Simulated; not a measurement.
# NMR shift of metallic Nb3Si from a Zeeman field

Wanted: spin susceptibility and spin part of the Knight shift of Nb3Si, from the response to a Zeeman field.

Method: DFT, PBE, plane-wave PAW, default files (PAW set soft_2), collinear spin, scalar-relativistic.

## (1) The starting structure

The structure is cubic, space group Pm-3m (No. 221). The conventional cell has a = 4.220 Å, b = 4.220 Å, c = 4.220 Å, α = 90.00°, β = 90.00°, γ = 90.00°. Nearest to Nb lie 8 Nb at 2.98 Å and 4 Si at 2.98 Å. Nearest to Si lie 12 Nb at 2.98 Å. Farther neighbours are not listed.

The cell is an entry of the Crystallography Open Database; it need not be the form that is stable at ambient conditions.

## (2) The crystal in a Zeeman field

A field acting on the spins alone polarises the electrons at the Fermi level, and through exchange the cores. The spin density that this leaves at a nucleus gives the contact field (2μ₀/3) μB ρ_s, and its ratio to B is the isotropic contact shift K; the spin-dipolar anisotropy is not included. The field, 300 T, is far above laboratory fields so that the moment stands clear of numerical noise; it splits the spins by 35 meV, against a smearing of 50 meV. The net moment comes from states near the Fermi level, so the mesh must be dense.

Contents of input.yaml:

```yaml
crystal:
  lattice:
    - [4.22, 0.0, 0.0]
    - [0.0, 4.22, 0.0]
    - [0.0, 0.0, 4.22]
  atoms:
    - { symbol: Nb, position: [0.5, 0.5, 0.0] }
    - { symbol: Nb, position: [0.5, 0.0, 0.5] }
    - { symbol: Nb, position: [0.0, 0.5, 0.5] }
    - { symbol: Si, position: [0.0, 0.0, 0.0] }
kpoints:
  mp_grid: { grid: [10, 10, 10] }
scf:
  lower_state_search: "off"
  occupations: { method: fermi_dirac, width: 0.05 }
  convergence: { dr2_threshold: 1.0e-10 }
hamiltonian:
  xc: pbe
output:
  efg: { contact_densities: true, quadrupole_moments_barn: { Nb: -0.32 } }
  forces: false
  dos: { de: 0.02 }
  write_density: true
  write_potential: true
  elf: true
  volumetric_format: npy
magnetization:
  spin_polarized: true
  magnetic_field: 300
```

Started as:

```bash
$ dft run input.yaml --threads 4 --pin off --max-ram 8192MiB --backend cpu --events-out ev --progress --plain --runs-dir out
```

Numbers of over 12 decimals in the logs are rounded to 6 here.

Log:

```text
[a pick of lines, long numbers rounded; other set-up, energy and force rows are left out]
Functional definition: PBE
Basis set: ecut = 420 eV, 1419 PW (Γ)
Symmetry: 48 space group operations
k-points: 56 of 1000
SCF iter   1: F=—  HF=-14294.942396 eV  |F-HF|=—  |Δ(HF+E_count)|=         —  Δρ=3.78e-2 (↑3.72e-2 ↓3.78e-2)  dr2=5.31e0  dr2_m=4.06e-4  M=0.086 μB ∫|m|=0.086 μB  β_m=1.00  ethr=3.10e-3  ⟨swp⟩=5.8  Hψ=13886  notcnv=0  defer=4
preconditioner: auto → Kerker (q_TF=auto, 2.486 Å⁻¹)  [metal: Δε(μ)=0.009 eV  Ē_g=5.350 eV  σ=0.050 eV  W_gap=0.05  n_scr=18 (ndim 8)  ℏωp=18.7 eV  f_vac=0.000  D(μ)=4.96/eV (n_scr^D=56)]
SCF iter   2: F=—  HF=-14294.041385 eV  |F-HF|=—  |Δ(HF+E_count)|=   9.01e-1  Δρ=2.73e-2 (↑2.70e-2 ↓2.73e-2)  dr2=2.61e0  dr2_m=1.50e-4  M=0.132 μB ∫|m|=0.132 μB  β_m=0.30  ethr=3.10e-3  ⟨swp⟩=2.8  Hψ=6258  notcnv=0  defer=196
SCF iter   3: F=—  HF=-14288.526905 eV  |F-HF|=—  |Δ(HF+E_count)|=    5.51e0  Δρ=5.50e-2 (↑5.50e-2 ↓4.85e-2)  dr2=2.94e-1  dr2_m=1.77e0  M=5.909 μB ∫|m|=5.909 μB  ethr=3.10e-3  ⟨swp⟩=2.8  Hψ=6208  notcnv=0  defer=196
SCF iter   4: F=—  HF=-14292.206836 eV  |F-HF|=—  |Δ(HF+E_count)|=         —  Δρ=3.76e-2 (↑3.51e-2 ↓3.76e-2)  dr2=1.57e-1  dr2_m=8.75e-1  M=1.772 μB ∫|m|=1.842 μB  β_m=0.30  ethr=6.84e-4  ⟨swp⟩=3.2  Hψ=6998  notcnv=0  defer=107
SCF iter   5: F=—  HF=-14292.612647 eV  |F-HF|=—  |Δ(HF+E_count)|=   4.06e-1  Δρ=2.90e-2 (↑2.80e-2 ↓2.90e-2)  dr2=8.12e-2  dr2_m=5.40e-1  M=1.421 μB ∫|m|=1.493 μB  β_m=0.30  ethr=3.64e-4  ⟨swp⟩=1.7  Hψ=3583  notcnv=0  defer=107
SCF iter   6: F=—  HF=-14292.865525 eV  |F-HF|=—  |Δ(HF+E_count)|=   2.53e-1  Δρ=2.22e-2 (↑2.22e-2 ↓2.14e-2)  dr2=6.15e-3  dr2_m=3.26e-1  M=1.161 μB ∫|m|=1.235 μB  β_m=0.30  ethr=1.89e-4  ⟨swp⟩=2.3  Hψ=5351  notcnv=0  defer=107
SCF iter   7: F=—  HF=-14293.016672 eV  |F-HF|=—  |Δ(HF+E_count)|=   1.51e-1  Δρ=1.68e-2 (↑1.68e-2 ↓1.62e-2)  dr2=1.43e-3  dr2_m=1.87e-1  M=1.020 μB ∫|m|=1.082 μB  β_m=0.30  ethr=1.43e-5  ⟨swp⟩=2.4  Hψ=5403  notcnv=0  defer=109
SCF iter   8: F=—  HF=-14293.104586 eV  |F-HF|=—  |Δ(HF+E_count)|=   8.79e-2  Δρ=1.25e-2 (↑1.25e-2 ↓1.25e-2)  dr2=5.96e-5  dr2_m=1.08e-1  M=0.919 μB ∫|m|=0.968 μB  β_m=0.30  ethr=3.33e-6  ⟨swp⟩=2.2  Hψ=5262  notcnv=0  defer=109
SCF iter   9: F=—  HF=-14293.155885 eV  |F-HF|=—  |Δ(HF+E_count)|=   5.13e-2  Δρ=9.52e-3 (↑9.50e-3 ↓9.52e-3)  dr2=8.16e-5  dr2_m=6.23e-2  M=0.839 μB ∫|m|=0.879 μB  β_m=0.65  ethr=1.39e-7  ⟨swp⟩=2.6  Hψ=5788  notcnv=0  defer=109
SCF iter  10: F=—  HF=-14293.238776 eV  |F-HF|=—  |Δ(HF+E_count)|=   8.29e-2  Δρ=2.09e-3 (↑1.84e-3 ↓2.09e-3)  dr2=4.59e-4  dr2_m=2.59e-3  M=0.397 μB ∫|m|=0.410 μB  β_m=0.82  ethr=1.39e-7  ⟨swp⟩=3.1  Hψ=8493  notcnv=0  defer=109
SCF iter  11: F=—  HF=-14293.244674 eV  |F-HF|=—  |Δ(HF+E_count)|=   5.90e-3  Δρ=6.24e-4 (↑5.37e-4 ↓6.24e-4)  dr2=1.04e-4  dr2_m=2.21e-4  M=0.232 μB ∫|m|=0.234 μB  β_m=0.91  ethr=1.39e-7  ⟨swp⟩=3.3  Hψ=7403  notcnv=0  defer=108
SCF iter  12: F=—  HF=-14293.245322 eV  |F-HF|=—  |Δ(HF+E_count)|=   6.47e-4  Δρ=1.07e-4 (↑9.73e-5 ↓1.07e-4)  dr2=1.38e-6  dr2_m=6.40e-6  M=0.154 μB ∫|m|=0.154 μB  β_m=0.96  ethr=1.39e-7  ⟨swp⟩=2.6  Hψ=5824  notcnv=0  defer=108
SCF iter  13: F=—  HF=-14293.245336 eV  |F-HF|=—  |Δ(HF+E_count)|=   1.42e-5  Δρ=8.99e-6 (↑5.31e-6 ↓8.99e-6)  dr2=1.76e-7  dr2_m=1.54e-8  M=0.164 μB ∫|m|=0.164 μB  β_m=0.98  ethr=3.21e-9  ⟨swp⟩=2.0  Hψ=5723  notcnv=0  defer=121
SCF iter  14: F=—  HF=-14293.245336 eV  |F-HF|=—  |Δ(HF+E_count)|=  7.86e-10  Δρ=3.08e-6 (↑2.50e-6 ↓3.08e-6)  dr2=9.70e-9  dr2_m=3.63e-9  M=0.163 μB ∫|m|=0.163 μB  β_m=0.99  ethr=4.08e-10  ⟨swp⟩=2.3  Hψ=4867  notcnv=0  defer=121
SCF iter  15: F=—  HF=-14293.245336 eV  |F-HF|=—  |Δ(HF+E_count)|=   8.07e-9  Δρ=3.84e-7 (↑3.84e-7 ↓3.21e-7)  dr2=3.54e-10  dr2_m=3.25e-11  M=0.164 μB ∫|m|=0.164 μB  β_m=0.99  ethr=2.26e-11  ⟨swp⟩=2.5  Hψ=5372  notcnv=0  defer=121
SCF iter  16: F=-14293.245336 eV  HF=-14293.245336 eV  |F-HF|=1.27e-11  |Δ(HF+E_count)|=  1.27e-11  Δρ=1.12e-7 (↑9.95e-8 ↓1.12e-7)  dr2=3.38e-12  dr2_m=6.56e-12  M=0.164 μB ∫|m|=0.164 μB  β_m=1.00  ethr=1.00e-12  ⟨swp⟩=6.5  Hψ=8430  notcnv=0
SCF iter  17: F=-14293.245336 eV  HF=-14293.245336 eV  |F-HF|=1.82e-12  |Δ(HF+E_count)|=  1.46e-11  Δρ=1.48e-8 (↑1.48e-8 ↓1.23e-8)  dr2=8.13e-14  dr2_m=1.03e-13  M=0.164 μB ∫|m|=0.164 μB  ethr=1.00e-12  ⟨swp⟩=1.0  Hψ=7014  notcnv=0
SCF converged after 17 iterations
Magnetization: 0.1636 μB (21.5818 up, 21.4182 down)
Absolute magnetization: 0.1636 μB (∫|ρ↑−ρ↓|, with the PAW one-centre terms)
Per-site moments (μB) at R_I (Å): [(0.038767, 1.230896), (0.038767, 1.230896), (0.038767, 1.230896), (0.00369102, 1.230896)]
Free energy (F): -14293.245336 eV
Fermi energy:    14.697497 eV
--- PAW observables at the nuclei: V_zz in 10²¹ V/m², potentials from the cell's mean, atoms counted from 1 ---
  atom   1  Nb V_zz =    -7.489187   η = 0.0000   by run symmetry: allowed   C_q = +57.9481 MHz
            electrostatic potential = -6140.960062 V   contact ρ = 540913.560892 e/Å³   contact ρ_s (e/Å³): all electrons -0.018016, valence +0.000752
  atom   2  Nb V_zz =    -7.489187   η = 0.0000   by run symmetry: allowed   C_q = +57.9481 MHz
            electrostatic potential = -6140.960062 V   contact ρ = 540913.560892 e/Å³   contact ρ_s (e/Å³): all electrons -0.018016, valence +0.000752
  atom   3  Nb V_zz =    -7.489187   η = 0.0000   by run symmetry: allowed   C_q = +57.9481 MHz
            electrostatic potential = -6140.960062 V   contact ρ = 540913.560892 e/Å³   contact ρ_s (e/Å³): all electrons -0.018016, valence +0.000752
  atom   4  Si V_zz =    -0.000000   η = 0.0000   by run symmetry: forbidden
            electrostatic potential = -1366.888999 V   contact ρ = 12809.354248 e/Å³   contact ρ_s (e/Å³): all electrons -0.004514, valence -0.004127
--- Band table (eV; the first three rows and the last of 112) ---
  k-point 0 ↑: bands = ["-40.0962", "-39.9058", "-39.9058", "-16.4500", "-16.4500", "-16.4500", "-16.0062", "-16.0062", "-16.0062", "-15.6531", "-15.6531", "-15.6531", "5.6199", "10.3557", "11.9311", "11.9311", "12.2572", "12.2572", "12.2572", "14.3349", "14.3349", "14.3349", "16.1075", "16.1075", "16.1075", "18.1079", "18.1079", "18.1372", "19.2102", "19.8778"]
  k-point 1 ↑: bands = ["-40.0921", "-39.9099", "-39.9057", "-16.4392", "-16.4392", "-16.4341", "-16.0099", "-16.0099", "-16.0080", "-15.6742", "-15.6612", "-15.6612", "5.7059", "10.4424", "11.7807", "12.0419", "12.2574", "12.2574", "12.3014", "14.2441", "14.2441", "14.2532", "16.0060", "16.3585", "16.3585", "17.9465", "18.1152", "18.4195", "19.0394", "19.4906"]
  k-point 2 ↑: bands = ["-40.0803", "-39.9218", "-39.9056", "-16.4087", "-16.4087", "-16.3876", "-16.0217", "-16.0217", "-16.0125", "-15.7343", "-15.6826", "-15.6826", "5.9522", "10.6382", "11.3776", "12.2375", "12.2375", "12.3615", "12.4272", "14.1541", "14.1541", "14.2324", "15.7359", "16.8579", "16.8579", "17.4907", "18.1040", "18.5834", "18.7854", "18.8277"]
  k-point 55 ↓: bands = ["-39.9103", "-39.9103", "-39.9103", "-16.5893", "-16.3715", "-16.3715", "-16.3715", "-15.6828", "-15.6828", "-15.6828", "-15.5696", "-15.5696", "6.8606", "11.8064", "11.8064", "11.8064", "12.8029", "12.8029", "12.8029", "14.7060", "14.7060", "14.7060", "16.0210", "16.0210", "16.0210", "16.3457", "16.9205", "16.9205", "17.4508", "19.3618"]
```

Wall time 9.6 s (4 threads of Arm Neoverse V1, shared host); peak memory 0.53 GiB; 31 s of CPU time.

The moment is 0.164 μB a cell, a spin susceptibility of 76.2 × 10⁻⁶ emu per mole of atoms. With 7.769 T for 1 e/Å³:

```
site  nucleus  contact shift (ppm)  from valence states  rest (mostly cores)
  Nb     93Nb                 -467                   19                 -486
  Si     29Si                 -117                 -107                  -10
```

The split depends on the files: semicore shells that they treat as valence count in the first part.

Spin density in the ac plane at fractional y = 0.000, with atoms of Nb and Si within 0.2 Å of it.

Ten even steps from '0' (0.06 × 1e-3 e/Å³) to '9' (8.70 × 1e-3 e/Å³), each cell a mean:
```
00000000000000
00000011000000
00000122100000
00000146300000
00000169400000
00123468543100
00137988896210
00125668664210
00011169411100
00000157300000
00000123200000
00000011100000
00000000000000
00000000000000
```
Columns run along a (4.2 Å), rows up along c (4.2 Å). Atoms in or near the plane, at fractional coordinates: Nb at (0.50, 0.50), Si at (0.00, 0.00).

## (3) Is the response linear?

The shift is a ratio that holds only while the moment grows in step with the field, so the field is doubled.

input.yaml: that of step 2 with these lines changed.

```diff
@@ -21,9 +21,4 @@
   forces: false
-  dos: { de: 0.02 }
-  write_density: true
-  write_potential: true
-  elf: true
-  volumetric_format: npy
 magnetization:
   spin_polarized: true
-  magnetic_field: 300
+  magnetic_field: 600
```

Log:

```text
[a pick of lines, long numbers rounded; other set-up, energy and force rows are left out]
[...]
Basis set: ecut = 420 eV, 1419 PW (Γ)
Symmetry: 48 space group operations
k-points: 56 of 1000
[...]
SCF converged after 16 iterations
Magnetization: 0.3222 μB (21.6611 up, 21.3389 down)
Absolute magnetization: 0.3222 μB (∫|ρ↑−ρ↓|, with the PAW one-centre terms)
Per-site moments (μB) at R_I (Å): [(0.076361, 1.230896), (0.076361, 1.230896), (0.076361, 1.230896), (0.0071586, 1.230896)]
Free energy (F): -14293.249565 eV
Fermi energy:    14.703354 eV
[...]
atom   1  Nb V_zz =    -7.570246   η = 0.0000   by run symmetry: allowed   C_q = +58.5753 MHz
[...]
atom   2  Nb V_zz =    -7.570246   η = 0.0000   by run symmetry: allowed   C_q = +58.5753 MHz
[...]
atom   3  Nb V_zz =    -7.570246   η = 0.0000   by run symmetry: allowed   C_q = +58.5753 MHz
[...]
atom   4  Si V_zz =    +0.000000   η = 0.0000   by run symmetry: forbidden
[...]
```

It took 8.1 s on 4 threads; peak memory 0.5 GiB; 28 s of CPU time.

The moment goes from 0.164 to 0.322 μB, a factor of 1.97, and the shift of Nb from -467 to -447 ppm. The response is not linear at these fields: Nb moves by +20 ppm and Si moves by -25 ppm, so the values depend on the field used.

## (4) Other settings

Each row names what differs in the settings from the first run, the PAW files staying the same unless named (PBE, default files (PAW set soft_2), mesh 10×10×10, fermi dirac smearing of 0.05 eV, cutoff 420 eV, 300 T). Shifts in ppm; times on 4 threads of Arm Neoverse V1, shared host.

| run | time | χ_s (10⁻⁶ emu/mol) | Nb | Si |
| --- | --- | --- | --- | --- |
| first run | 9.6 s | 76.2 | -467 | -117 |
| mesh 13×13×13 | 10 s | 72.4 | -468 | -101 |
| fermi dirac 0.1 eV | 7 s | 66.3 | -397 | -175 |
| mesh 4×4×4 | 2.2 s | 261 | -5360 | -2460 |

## (5) Outcome

```
93Nb contact shift  : -467 ppm
29Si contact shift  : -117 ppm
spin susceptibility : 76.2 × 10⁻⁶ emu per mole of atoms
```

**Reading.** The spin part of the Knight shift is -467 ppm on Nb and -117 ppm on Si in the first run. For its size, with shifts under 60 ppm counted as 60, Si moves most with the settings. Widening the smearing to 0.1 eV changes the shift of Si by -58 ppm. The finer mesh 13×13×13 changes the shift of Si by +16 ppm; at least one site moves by over 5 %, so the first run is not converged in the mesh. Over the rows of this table on the first cell the shift spans -5360 to -397 ppm on Nb and -2460 to -101 ppm on Si. On Nb the cores give a negative part that outweighs the valence part, as is usual where d states carry the induced moment. 1 further run of this session (failed, refused or on trial settings) is not shown. The orbital shift is left out; on d- and f-block metals such as Nb it can be large.

[Logs are printed without paths, hosts, clocks, repeated set-up lines and the standing remarks that a program may print on its own settings, such as how far it seeks lower states.]

[Hosts, paths, dates, database ids (printed as entryN), source tags and the programs' standing remarks are cut or masked in the printed files.]
